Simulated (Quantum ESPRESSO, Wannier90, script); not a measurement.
# FeNi: a test of exchange couplings that could not be completed, part 2 of 2

Aim: exchange couplings of FeNi from a Wannier model, and a test of them on the energies of other orders.

Quantum ESPRESSO, Wannier90 and TB2J; PBE, plane waves, collinear spins.

So far. Step 2 (Self-consistent run): The run ends ferromagnetic, in the typed pattern.

## 8. Order ferro ++

Level of this step: PBE plane-wave DFT, collinear spins, PseudoDojo norm-conserving scalar-relativistic potentials (Quantum ESPRESSO).

File order.in:

```
&control
  calculation = 'scf', prefix = 'w', outdir = './tmp', pseudo_dir = './pseudo'
/
&system
  ibrav = 0, nat = 2, ntyp = 2
  ecutwfc = 83
  occupations = 'smearing', smearing = 'fd', degauss = 0.003675
  nspin = 2
  starting_magnetization(1) = 0.262
  starting_magnetization(2) = 0.083
/
&electrons
  conv_thr = 1e-07, mixing_beta = 0.25, mixing_mode = 'local-TF', electron_maxstep = 100
/
CELL_PARAMETERS angstrom
 1.25793224 0.72626752 4.13164806
 -1.25793224 0.72626752 4.13164806
 0.00000000 -1.45253503 4.13164806
ATOMIC_SPECIES
 Fe 1.0 Fe.upf
 Ni 1.0 Ni.upf
ATOMIC_POSITIONS crystal
 Fe 0.00000000 0.00000000 0.00000000
 Ni 0.50000000 0.50000000 0.50000000
K_POINTS automatic
 14 14 14 0 0 0
```

Run with:

```sh
OMP_NUM_THREADS=1 mpirun -n 4 pw.x -nk 4 -in order.in > order.out
```

Log:

```text
[excerpt: banner, timings and solver notes left out]
[banner, memory and clock lines left out]
     bravais-lattice index     =            0
     lattice parameter (alat)  =       8.2761  a.u.
     unit-cell volume          =     152.8358 (a.u.)^3
     number of atoms/cell      =            2
     number of atomic types    =            2
     number of electrons       =        34.00
[...]
xc contribution           =     -78.43653362 Ry
     ewald contribution        =    -393.91253209 Ry
     total magnetization       =     3.27 Bohr mag/cell
     absolute magnetization    =     3.55 Bohr mag/cell
     convergence has been achieved in  10 iterations
     XML data file, charge density, pseudopotentials, collected wavefunctions
                                        0.00s GPU  (    4341 calls)
                                        0.00s GPU  (    4341 calls)
[key lines of the parts left out:]
!    total energy              =    -586.25743353 Ry
the Fermi energy is    18.3666 ev
```

Run time: 3.2 min. Hardware: 4 MPI ranks of Arm Neoverse V2, shared host.

The run ends ferromagnetic, with a largest moment of 2.65 μB and 0.001 eV an atom from the first run.

## 9. Order antiferro q=(1/2,1/2,1/2) +−+−

File order.in:

```
&control
  calculation = 'scf', prefix = 'w', outdir = './tmp', pseudo_dir = './pseudo'
/
&system
  ibrav = 0, nat = 4, ntyp = 4
  ecutwfc = 83
  occupations = 'smearing', smearing = 'fd', degauss = 0.003675
  nspin = 2
  starting_magnetization(1) = 0.262
  starting_magnetization(2) = -0.262
  starting_magnetization(3) = 0.083
  starting_magnetization(4) = -0.083
/
&electrons
  conv_thr = 1e-07, mixing_beta = 0.25, mixing_mode = 'local-TF', electron_maxstep = 100
/
CELL_PARAMETERS angstrom
 2.51586448 1.45253503 8.26329613
 0.00000000 1.45253503 8.26329613
 1.25793224 -0.72626752 8.26329613
ATOMIC_SPECIES
 Fe1 1.0 Fe.upf
 Fe2 1.0 Fe.upf
 Ni1 1.0 Ni.upf
 Ni2 1.0 Ni.upf
ATOMIC_POSITIONS crystal
 Fe1 0.00000000 0.00000000 0.00000000
 Fe2 0.50000000 0.00000000 0.00000000
 Ni1 0.75000000 0.50000000 0.50000000
 Ni2 0.25000000 0.50000000 0.50000000
K_POINTS automatic
 14 14 14 0 0 0
```

Log:

```text
[excerpt: banner, timings and solver notes left out]
[banner, memory and clock lines left out]
     bravais-lattice index     =            0
     lattice parameter (alat)  =      16.5523  a.u.
     unit-cell volume          =     305.6716 (a.u.)^3
     number of atoms/cell      =            4
     number of atomic types    =            4
     number of electrons       =        68.00
     number of Kohn-Sham states=           41
     kinetic-energy cutoff     =      83.0000  Ry
[...]
total energy              =   -1172.49967084 Ry
     estimated scf accuracy    <       0.00060845 Ry
     total magnetization       =     0.00 Bohr mag/cell
     absolute magnetization    =     6.20 Bohr mag/cell
     iteration #  7     ecut=    83.00 Ry     beta= 0.25
     total energy              =   -1172.50047749 Ry
     estimated scf accuracy    <       0.00019729 Ry
     total magnetization       =    -0.00 Bohr mag/cell
     absolute magnetization    =     5.97 Bohr mag/cell
     iteration #  8     ecut=    83.00 Ry     beta= 0.25
     iteration #  8     ecut=    83.00 Ry     beta= 0.25
```

The job ended after 35 min (4 MPI ranks).

The run was cut off at its time limit.

## 10. Order antiferro q=(0,1/2,1/2) +−−+

File order.in:

```
&control
  calculation = 'scf', prefix = 'w', outdir = './tmp', pseudo_dir = './pseudo'
/
&system
  ibrav = 0, nat = 4, ntyp = 4
  ecutwfc = 83
  occupations = 'smearing', smearing = 'fd', degauss = 0.003675
  nspin = 2
  starting_magnetization(1) = 0.262
  starting_magnetization(2) = -0.262
  starting_magnetization(3) = -0.083
  starting_magnetization(4) = 0.083
/
&electrons
  conv_thr = 1e-07, mixing_beta = 0.25, mixing_mode = 'local-TF', electron_maxstep = 100
/
CELL_PARAMETERS angstrom
 1.25793224 0.72626752 4.13164806
 -2.51586448 1.45253503 8.26329613
 -1.25793224 -0.72626752 8.26329613
ATOMIC_SPECIES
 Fe1 1.0 Fe.upf
 Fe2 1.0 Fe.upf
 Ni1 1.0 Ni.upf
 Ni2 1.0 Ni.upf
ATOMIC_POSITIONS crystal
 Fe1 0.00000000 0.00000000 0.00000000
 Fe2 0.00000000 0.50000000 0.00000000
 Ni1 0.50000000 0.00000000 0.50000000
 Ni2 0.50000000 0.50000000 0.50000000
K_POINTS automatic
 14 14 14 0 0 0
```

Log:

```text
[excerpt: banner, timings and solver notes left out]
[banner, memory and clock lines left out]
     bravais-lattice index     =            0
     lattice parameter (alat)  =       8.2761  a.u.
     unit-cell volume          =     305.6716 (a.u.)^3
     number of atoms/cell      =            4
     number of atomic types    =            4
     number of electrons       =        68.00
     number of Kohn-Sham states=           41
     kinetic-energy cutoff     =      83.0000  Ry
[...]
total energy              =   -1172.44015087 Ry
     estimated scf accuracy    <       0.12542996 Ry
     total magnetization       =    -0.00 Bohr mag/cell
     absolute magnetization    =     7.07 Bohr mag/cell
     iteration #  3     ecut=    83.00 Ry     beta= 0.25
     total energy              =   -1172.46530853 Ry
     estimated scf accuracy    <       0.07444703 Ry
     total magnetization       =    -0.00 Bohr mag/cell
     absolute magnetization    =     6.90 Bohr mag/cell
     iteration #  4     ecut=    83.00 Ry     beta= 0.25
     iteration #  4     ecut=    83.00 Ry     beta= 0.25
```

Wall time 21 min (4 MPI ranks).

The run was cut off at its time limit.

## 11. What came out

| Quantity | Value |
| --- | --- |
| test of the couplings | not completed |

In words: Fewer than two orders converged with their typed signs and full moments, so there is no difference of energies to predict.

[Logs and program files are shortened in this print: banners, set-up blocks, solver, clock and traceback lines can be left out without a mark of their own.]

[Logs are printed without paths, hosts, clocks, repeated set-up lines and the standing remarks that a program may print on its own settings, such as how far it seeks lower states.]

[Hosts, paths, dates, database ids (printed as entryN), source tags and the programs' standing remarks are cut or masked in the printed files.]

[Where a cell is said to come from a database of computed structures, the database is the Materials Project.]

[Lattice constants of own cells that a recipe calls measured were typed without a cited source.]

[This study's Quantum ESPRESSO runs used version 7.5.]
